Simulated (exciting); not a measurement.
# LiLuO2: the O K edge from the Bethe–Salpeter equation, part 2 of 2

Wanted: the near-edge spectrum and the bound core excitons at the O K edge of LiLuO2.

exciting sodium; X-ray absorption, core-level Bethe-Salpeter equation, exchange and statically screened direct term, Tamm-Dancoff, all-electron LAPW+lo LDA.

So far. Step 6 (Exchange alone): Maxima (height): 2.9 eV (0.64), 7.4 eV (0.78), 8.7 eV (0.81), 14.8 eV (0.18) and 22.0 eV (0.31). The spectrum differs from the independent-particle run by 3 % r.m.s. Step 7 (Another input): Wall time by task: scrgeneigvec 9.5 s, scrwritepmat 3.4 s, screen 69 s, scrcoulint 5.4 min, bse 16 s.

## Step 8: Coarser mesh

Changed against the first singlet run: k mesh from 4×4×4 to 2×2×2.

File input.xml:

```
<input>
  <title>LiLuO2</title>
  <structure speciespath="." autormt="false" epslat="1.0e-5">
    <crystal>
      <basevect>3.0933263910 1.7859328245 9.5100967498</basevect>
      <basevect>-3.0933263910 1.7859328245 9.5100967498</basevect>
      <basevect>0.0000000000 -3.5718656490 9.5100967498</basevect>
    </crystal>
    <species speciesfile="Lu.xml" rmt="2.240">
      <atom coord="0.5000000000 0.5000000000 0.5000000000"/>
    </species>
    <species speciesfile="O.xml" rmt="1.831">
      <atom coord="0.7561130000 0.7561130000 0.7561130000"/>
      <atom coord="0.2438870000 0.2438870000 0.2438870000"/>
    </species>
    <species speciesfile="Li.xml" rmt="2.300">
      <atom coord="0.0000000000 0.0000000000 0.0000000000"/>
    </species>
  </structure>
  <groundstate do="skip" xctype="LDA_PW" ngridk="4 4 4" rgkmax="7" gmaxvr="14" nempty="8" swidth="0.001" maxscl="100" epsengy="1e-5"/>
  <xs xstype="BSE" ngridk="2 2 2" ngridq="2 2 2" vkloff="0.097 0.273 0.493" rgkmax="7" nempty="28" gqmax="3" lmaxapwwf="5" lmaxemat="2" broad="0.01654" tevout="true">
    <energywindow intv="18.082 19.699" points="439"/>
    <screening screentype="full" nempty="46"/>
    <BSE xas="true" xasspecies="2" xasatom="1" xasedge="K" bsetype="singlet" nstlxas="1 24"/>
    <qpointset>
      <qpoint>0 0 0</qpoint>
    </qpointset>
    <plan>
      <doonly task="xsgeneigvec"/>
      <doonly task="writepmatxs"/>
      <doonly task="scrgeneigvec"/>
      <doonly task="scrwritepmat"/>
      <doonly task="screen"/>
      <doonly task="scrcoulint"/>
      <doonly task="exccoulint"/>
    </plan>
  </xs>
</input>
```

File input.xml for the last start (plan only):

```
  <plan>
    <doonly task="bse"/>
  </plan>
```

On the command line:

```console
$ OMP_NUM_THREADS=1 mpirun -n 4 exciting
$ OMP_NUM_THREADS=4 exciting
```

Numbers of over 12 decimals in the logs are rounded to 6 here.

The log of the run:

```text
| EXCITING SODIUM started for task xsgeneigvec ( 301)                          =
One-shot GS runs for BSE calculations
One-shot GS runs for k+qmt/2 grids
Info(xsgeneigvec): Generating eigenvectors for Q-point      1
Info(xsgeneigvec): Generation of eigenvectors finished
| EXCITING SODIUM started for task writepmatxs ( 320)                          =
Info(writepmatxs): Momentum matrix elements finished
| EXCITING SODIUM started for task scrgeneigvec ( 401)                         =
One-shot GS runs for BSE calculations
One-shot GS runs for k+qmt/2 grids
[...]
Info(setup_bse_block): Setting up RR part of hamiltonian
Info(setup_bse_block): Singlet spin state
Info(bse): Diagonalizing RR Hamiltonian (TDA)
Info(bse): Invoking Lapack routine ZHEEVR
       384 eigen solutions found in the interval:
         i1=       1 i2=     384
Info(bse): Writing excition energies and oscillator strengths to text file.
Info(makespectrum_dist): Making spectrum using formula for coupling with time reversed AR basis.
Info(makespectrum_dist): Using formalism for vanishing momentum transfer.
Info(writederived): Writing quantities derived from the macroscopic dielectric function.
Info(bselauncher): Spectrum finished for iqmt=  1
Info(bselauncher): All done for BSE type singlet
```

Run time: 64 s. Hardware: 4 MPI ranks of Arm Neoverse V1, shared host.

These settings are cheaper. The spectrum differs from the singlet run by 17 % r.m.s. The highest maximum lies at 0.4 eV (1.11), against -0.2 eV (1.00). The first bright state moves from -1.09 to -1.34 eV. The lowest bare transition of this run lies at 0.58 eV, against 0.15. A coarse mesh samples few band energies, and it inflates the long-range part of the attraction.

```csv
E (eV),first run,this run
-5.0,0.03,0.03
-4.0,0.04,0.04
-3.0,0.07,0.09
-2.0,0.20,0.29
-1.0,0.89,0.86
0.0,0.97,0.82
1.0,0.79,0.78
2.0,0.49,0.43
3.0,0.40,0.39
4.0,0.60,0.70
5.0,0.76,0.76
6.0,0.57,0.52
7.0,0.43,0.43
8.0,0.35,0.34
9.0,0.19,0.16
10.0,0.14,0.13
11.0,0.11,0.11
12.0,0.09,0.12
13.0,0.12,0.11
14.0,0.12,0.11
15.0,0.11,0.10
16.0,0.12,0.12
17.0,0.14,0.14
18.0,0.16,0.15
19.0,0.17,0.16
20.0,0.22,0.25
21.0,0.23,0.24
22.0,0.18,0.18
23.0,0.20,0.21
```

## Step 9: The levels of theory side by side

```csv
level,curve passes 0.15 (eV),highest maximum (eV),its height
IP,0.1,8.7,0.80
RPA,0.2,8.7,0.81
singlet,-2.2,-0.2,1.00
```

```csv
E (eV),IP,RPA,singlet
-5.0,0.01,0.01,0.03
-4.0,0.01,0.01,0.04
-3.0,0.02,0.02,0.07
-2.0,0.03,0.02,0.20
-1.0,0.04,0.04,0.89
0.0,0.13,0.12,0.97
1.0,0.35,0.33,0.79
2.0,0.47,0.44,0.49
3.0,0.66,0.64,0.40
4.0,0.43,0.42,0.60
5.0,0.32,0.31,0.76
6.0,0.44,0.42,0.57
7.0,0.73,0.71,0.43
8.0,0.69,0.69,0.35
9.0,0.76,0.78,0.19
10.0,0.50,0.53,0.14
11.0,0.27,0.28,0.11
12.0,0.21,0.22,0.09
13.0,0.14,0.15,0.12
14.0,0.15,0.16,0.12
15.0,0.17,0.18,0.11
16.0,0.16,0.16,0.12
17.0,0.14,0.14,0.14
18.0,0.14,0.14,0.16
19.0,0.17,0.17,0.17
20.0,0.18,0.18,0.22
21.0,0.25,0.25,0.23
22.0,0.31,0.31,0.18
23.0,0.23,0.24,0.20
```

## Step 10: Results

```
absorber and edge   : O K, atom 2
surroundings        : 3 Lu at 2.22 Å and 3 Li at 2.32 Å (distorted octahedral, site symmetry 3m)
first bright state  : -1.09 eV from the Kohn–Sham onset, on this mesh
highest maximum     : -0.2 eV
cost of the BSE run : 13 min on 4 MPI ranks of Arm Neoverse V1, shared host; the last task ran on as many threads
```

In words: Is a core exciton bound? Yes on this mesh: the first bright state (over 5 % of the brightest) lies at -1.09 eV from the Kohn–Sham onset and at -1.24 eV from the lowest bare transition of its own mesh. Exchange alone changes the independent-particle spectrum by 3 % r.m.s. A mesh of 64 points doesn't converge binding energies, and fine structure above the first lines is partly noise of the mesh. Exchange and the short-range direct term aren't converged in the kernel cutoff. The zero comes from the unshifted 4×4×4 ground-state mesh; it is exact only where the band minimum lies on that mesh. The Kohn–Sham onset, 504 eV, is no photon energy: the scale needs a rigid shift. No quasiparticle correction widens the gap or stretches the bands. Vibrations and energy-dependent lifetimes are left out. The structure is a Materials Project entry, computed there, and may be a hypothetical form.

[Banner, clock and machine lines of the logs are left out without a mark of their own.]

[Logs are printed without paths, hosts, clocks, repeated set-up lines and the standing remarks that a program may print on its own settings, such as how far it seeks lower states.]

[Hosts, paths, dates, database ids (printed as entryN), source tags and the programs' standing remarks are cut or masked in the printed files.]
